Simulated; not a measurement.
# The antisite Be_H (site 2) in BeH2 (Ibam) at charge −2, part 2 of 2

Wanted: the geometry of Be_H (site 2) at charge −2 in BeH2 (Ibam), and the states that it brings. We take a cell of 72 host atoms with 1 H taken out and 1 Be put in.

Plane-wave PAW DFT, PBEsol; relaxation and single points of a defect supercell at fixed charge in a uniform background.

So far: Set-up; Geometry, PBEsol.

## 3. Single point

Level of this step: plane-wave PAW DFT, PBEsol; single point of a charged defect supercell on the structure relaxed with PBEsol.

The relaxed structure is kept and the sampling changed to a 2×2×2 shifted mesh. This run also reports how far each state near the gap is spread, and the spin density at the nuclei.

The sampling is now a 2×2×2 shifted mesh.

File qm2_M1.point/input.yaml:

```yaml
crystal:
  checkpoint: "../qm2_M1.relax.run"
  host: checkpoint
total_charge: -2
basis:
  ecutwfc: 420
  xc_grid: 2
hamiltonian:
  xc: pbesol
kpoints:
  mp_grid: { grid: [2, 2, 2], shift: [0.5, 0.5, 0.5] }
magnetization:
  spin_polarized: true
  initial_magnetization: 1
  spin_locking: { lock_magnetization: hard }
scf:
  occupations: { method: fermi_dirac, width: 0.01 }
  max_iter: 80
output:
  forces: true
  eigenvalues: true
  charged_corrections:
    epsilon: [3.63, 3.74, 3.59]
    static_epsilon: [4.37, 5.16, 5.26]
    defect_position: [0.53931, 0.46069, 0.280419]
  eigenstates: { localisation: true }
  populations: true
  efg: {}
checkpoint:
  read: "../qm2_M1.relax.run"
  write: "../qm2_M1.point.run"
  compress: false
  write_wavefunctions: false
  write_every: 100000
```

Run with:

```console
> dft run input.yaml --threads 4 --pin off --max-ram 7536MiB --backend cpu --events-out ev --progress --plain --runs-dir out
```

Numbers of over 12 decimals in the logs are rounded to 6 here.

Output:

```text
[...]
crystal.checkpoint: the structure is that of <dir>, a `relax` run, at its step 28: its result, under pbesol at a charge of -2 e; 72 atoms read, 0 with a starting moment; crystal.structure_sha256 for this input is
[...]
Crystal: 72 atoms, lattice volume = 527.207 Å³
Basis set: ecut = 420 eV, 10305 PW (Γ), exchange–correlation on 160×120×144 points (8 copies of the dense FFT grid, shifted against one another)
Bands: 122, of which v1, the nominal top of the filled ones, is band 50 counted from 1 (49 counted from 0)
Symmetry: 1 space group operations
[...]
k-points: 4 of 8 (time reversal used)
[...]
Stability of the state it starts from, as read at its close in the collinear treatment: not read negative (Ritz values of 1 − χ₀K, real part plus size of imaginary part, from 0.94 to 1.2, by its mixing steps under no symmetry); [...]
Starting moments: Σ|m| = 1 μB on 72 of 72 sites; this step starts from the density that it was given
[...]
iter 1 solved again at ethr=1.18e-5 eV; its pass at ethr=3.10e-3 eV (dr2=1.17e-2 eV) is discarded
[...]
SCF iter   7: F=-2987.215925 eV  HF=-2987.215925 eV  |F-HF|=2.36e-10  |Δ(HF+E_count)|=   1.04e-8  Δρ=1.69e-7 (↑1.52e-7 ↓1.69e-7)  dr2=8.49e-10  dr2_m=2.49e-11  M=1.000 μB ∫|m|=1.078 μB  ethr=1.39e-11  ⟨swp⟩=3.0  Hψ=1424  notcnv=0
SCF 1 converged in 7 iterations: F = -2987.215925 eV  dr2 = 8.49e-10
[...]
SCF converged after 7 iterations
[...]
Magnetization: 1.0000 μB (50.0000 up, 49.0000 down)
Absolute magnetization: 1.0787 μB (∫|ρ↑−ρ↓|, with the PAW one-centre terms)
[...]
Per-site moments (μB) at R_I (Å): [(4.3686362887485884e-5, 0.583933), (0.028869, 0.591091), (0.000875097, 0.590759), [... 69 left out ...]
Free energy (F): -2987.215925 eV
[...]
Internal energy: -2987.215925 eV  (E = F + TS)
E sigma→0 (E₀):  -2987.215925 eV
Fermi energy:    3.576762 (↑ 3.938310, ↓ 2.969922) eV
[...]
--- Forces (eV/Å), atoms counted from 1 ---
  atom   1  Be    -0.02627356     0.00822154    -0.00435672
  atom   2  Be    -0.02302114    -0.02255111     0.03549169
  [... 11 atoms left out ...]
  atom  14  Be    -0.04712308     0.17523117    -0.05196698
  [... 6 atoms left out ...]
  atom  21  Be    -0.05574039    -0.01981299     0.07225298
  [... 1 atom left out ...]
  atom  23  Be    -0.00658546    -0.05012520    -0.03235029
  [... 15 atoms left out ...]
  atom  39  H     -0.09307174    -0.03792387    -0.02624084
  [... 1 atom left out ...]
  atom  41  H      0.02907510     0.01546057    -0.00600844
  [... 1 atom left out ...]
  atom  43  H      0.03075773    -0.02098978     0.00833260
  [... 11 atoms left out ...]
  atom  55  Be    -0.03226089     0.05467473    -0.03912074
  [... 2 atoms left out ...]
  atom  58  H      0.00609990    -0.00829878    -0.00406104
  [... 7 atoms left out ...]
  atom  66  H     -0.01204142    -0.06474716    -0.00406548
  [... 3 atoms left out ...]
  atom  70  H      0.01119763    -0.04933665    -0.00225996
  [... 2 atoms left out ...]
  max |Σ_I F_I| component: 1.04e-5 eV/Å
--- PAW observables at the nuclei: V_zz in 10²¹ V/m², potentials from the cell's mean, atoms counted from 1 ---
  [... 26 lines on atoms farther from the defect left out ...]
  atom  14  Be V_zz =    -0.391819   η = 0.5477   by run symmetry: allowed
            electrostatic potential = -236.661170 V   contact ρ = 235.817555 e/Å³   contact ρ_s (e/Å³): all electrons -0.024111, valence -0.021117
  [... 12 lines on atoms farther from the defect left out ...]
  atom  21  Be V_zz =    -0.125162   η = 0.6414   by run symmetry: allowed
[...]
atom  23  Be V_zz =    -0.352207   η = 0.8372   by run symmetry: allowed
[...]
atom  39  H  V_zz =    -0.860651   η = 0.6888   by run symmetry: allowed
[...]
atom  41  H  V_zz =    +0.793429   η = 0.9032   by run symmetry: allowed
[...]
atom  43  H  V_zz =    +0.887598   η = 0.7192   by run symmetry: allowed
[...]
atom  55  Be V_zz =    -0.378902   η = 0.7703   by run symmetry: allowed
[...]
atom  58  H  V_zz =    -0.606167   η = 0.4141   by run symmetry: allowed
[...]
atom  66  H  V_zz =    +1.087354   η = 0.5160   by run symmetry: allowed
[...]
atom  70  H  V_zz =    +1.205733   η = 0.4045   by run symmetry: allowed
[...]
F Makov-Payne    = n/a  (the rows are of the electrons' constant alone; dft place-levels tells what screens the charge)
[...]
--- Band table (eV; the first three rows and the last of 8) ---
[...]
[... further k-points left out ...]
--- Löwdin populations: 72 sites ---
  site symbol       q [e]    m [muB]
     0     Be      0.5915    -0.0001
     1     Be      0.6932     0.1157
  [... 11 atoms left out ...]
    13     Be      0.8680    -0.0005
  [... 6 atoms left out ...]
    20     Be      0.6526     0.0219
  [... 1 atom left out ...]
    22     Be      0.7987     0.0325
  [... 15 atoms left out ...]
    38      H      1.5793    -0.0027
  [... 1 atom left out ...]
    40      H      1.6021     0.0147
  [... 1 atom left out ...]
    42      H      1.5732     0.0054
  [... 11 atoms left out ...]
    54     Be      1.0241     0.0583
  [... 2 atoms left out ...]
    57      H      1.5225    -0.0029
  [... 7 atoms left out ...]
    65      H      1.5960     0.0012
  [... 3 atoms left out ...]
    69      H      1.6069    -0.0003
  [... 2 atoms left out ...]
  spilling = 0.078766 (of n_electrons = 99.000000)
```

The job ended after 40 s (4 threads of Arm Neoverse V1, shared host; peak memory 1.8 GiB; 2.6 min of CPU time).

Reading the cycles: dr2 is the Hartree energy of the density residual (eV), the measure of convergence; HF is the Harris–Foulkes estimate of the energy, which meets the free energy F at convergence.

Under PBEsol at a 2×2×2 shifted mesh the largest force component on this structure is 0.18 eV/Å, so it isn't at rest in these settings.

States next to the filling edge at the first k-point, on the run's own zero (eigenstates.tsv). The participation number counts the atoms that a state is spread over, of 72; bands count from 0.

```
spin  band  energy (eV)  occupation  participation  largest share on  share
down    43       -1.205        1.00           27.5               H48   0.12
down    44       -0.992        1.00           21.5               H53   0.14
down    45       -0.977        1.00           28.4               H39   0.11
down    46       -0.530        1.00           17.5               H64   0.13
down    47        0.957        1.00           10.3              Be14   0.18
down    48        1.937        1.00           13.5              Be55   0.16
down    49        3.735        0.00           22.8               Be2   0.10
down    50        4.697        0.00           64.3               H56   0.03
down    51        4.757        0.00           61.0               H71   0.03
down    52        4.898        0.00           58.9               H56   0.03
down    53        4.962        0.00           59.8               H51   0.03
  up    44       -1.086        1.00           28.2               H53   0.10
  up    45       -1.006        1.00           29.0               H39   0.11
  up    46       -0.554        1.00           17.7               H64   0.13
  up    47        0.848        1.00           10.6              Be14   0.17
  up    48        1.862        1.00           13.6              Be55   0.16
  up    49        3.269        1.00           18.7               Be2   0.11
  up    50        4.639        0.00           63.6               H46   0.03
  up    51        4.711        0.00           61.8               H71   0.03
  up    52        4.860        0.00           61.7               H56   0.03
  up    53        4.927        0.00           59.0               H51   0.03
  up    54        5.067        0.00           65.7               H42   0.02
```

Under PBEsol at the first k-point of a 2×2×2 shifted mesh, the highest filled state is spin up, spread over 19 of 72 atoms, and the lowest empty one, 0.47 eV above it, is spin down, spread over 23 of 72 atoms.

Valence electrons by atom (Löwdin), nearest atoms first, with the excess over far atoms of the same element, which can also hold differences between inequivalent host sites (the log counts sites from 0):

```
atom  distance from the centre (Å)  electrons  excess
Be14                          1.15      0.868   0.281
Be55                          1.23      1.024   0.437
Be23                          1.56      0.799   0.212
 H66                          2.17      1.596   0.002
 H70                          2.19      1.607   0.012
 H58                          2.19      1.523  -0.072
 H41                          2.23      1.602   0.008
 H43                          2.26      1.573  -0.021
```

The atoms' spheres hold 0.20 of the 1 μB, none over 0.04 μB.

Contact couplings A = (2/3) μ0 ge μB gN μN ρs / (2S h), for each element's most abundant magnetic isotope:

```
atom  isotope  distance from the centre (Å)  contact spin density (e/Å³)  A (MHz)
 H53       1H                          3.85                       0.0682     45.2
 Be2      9Be                          3.89                        0.430    -40.0
 H41       1H                          2.23                       0.0520     34.4
Be55      9Be                          1.23                        0.272    -25.4
 H35       1H                          2.47                       0.0352     23.3
 H62       1H                          4.81                       0.0340     22.5
 H60       1H                          2.66                       0.0289     19.1
Be16      9Be                          3.60                        0.193    -18.0
 H58       1H                          2.19                      -0.0235    -15.6
 H37       1H                          4.52                       0.0178     11.8
```

From the caveats of place-levels on the PBEsol run of this state at a 2×2×2 shifted mesh, each cut to its opening words:

- charge −2 (1 μB): it parts from the run at its places by a charge that spreads by about 2.2 Å along one vector (1.1 Å or more is wide), by its potential at epsilon [3.63, 3.74, [...]
- charge −2 (1 μB): a band-filling correction moves a carrier to the host's band edge, which changes its energy by -0.470 eV
- charge −2 (1 μB): its alignment with the host at atomic sites is doubtful: the mean over the far sites moves by -0.1215 eV from their farther parts to their nearer, more than [...]
- charge −2 (1 μB): the far atoms show a dipole or second moment of the defect's charge, for which the correction takes or leaves out 0.113 eV: further moments aren't read, and [...]
- charge −2 (1 μB): its sublattices stand up to 0.1751 Å off the host's, which by the two runs' forces adds about +0.02 eV to its energy against the host's, and moves the band [...]
- charge −2 (1 μB): its displacements don't fall off away from the defect: farther atoms stand 0.074 Å off the host's places

## 4. Results

| Item | Value |
| --- | --- |
| charge | −2 |
| total moment | 1.00 μB, locked in the input |
| energy gained in the first finished relaxation of this state as set up | 8.46 eV, from the randomly displaced start |
| largest displacement from the ideal sites | 1.54 Å |
| neighbours of Be55 | H 1.44, H 1.56, Be 2.06, Be 2.15, Be 2.15, Be 2.26, Be 2.27, Be 2.28 Å |
| move of Be55 off its site | 1.24 Å |
| highest filled state at the first k-point | spin up, spread over 19 of 72 atoms |
| lowest empty state at the first k-point | 0.47 eV above it, spin down, spread over 23 of 72 atoms |

At charge −2 the cell relaxes by 8.46 eV from its start (a figure that depends in part on that start) in its first finished relaxation; after the last one (PBEsol) atoms stand up to 1.54 Å from the ideal sites; at the first k-point the highest filled state is spread over 19 of 72 atoms and the lowest empty one lies 0.47 eV above it. place-levels (PBEsol) holds charge −2 at 1 μB, and puts (−1/−2) at 5.31 eV (with band filling) above the valence top, with a gap of 4.83 eV. The energy fell by 8.461 eV from the randomly displaced start; against the sites as typed, H64 ends farthest off, by 1.54 Å, once the mean shift is taken out. Be55 ends 1.23 Å from where it was put, so the defect's name tells the start alone. Against a neutral run at the same places, place-levels reads the difference in charge as wide (2.24 Å where it is widest against the cell, wide from 1.13 Å); the carrier so read can be that of either run. Under PBEsol at a 2×2×2 shifted mesh, the place-levels run that reads this state adds a band-filling term of -0.47 eV, which it does where it finds carriers beyond a band edge of the host. Under PBEsol the spin or a carrier reads as spread out; as far as it is, those hyperfine couplings shrink as the cell grows and aren't those of a centre alone. Limits: the images are only 8.0 Å apart; PBEsol makes the gap too small and tends to spread out bound carriers; force components of up to 0.18 eV/Å remain in a run at the final settings.

[Logs are printed without paths, hosts, clocks, repeated set-up lines and the standing remarks that a program may print on its own settings, such as how far it seeks lower states.]

[Hosts, paths, dates, database ids (printed as entryN), source tags and the programs' standing remarks are cut or masked in the printed files.]

[A defect's name tells the site on which it was built; relaxed atoms can leave that site.]

[For some hosts the program warned that the k-mesh of the response run may be too coarse for force constants and the static dielectric constant; such warnings are not shown here.]
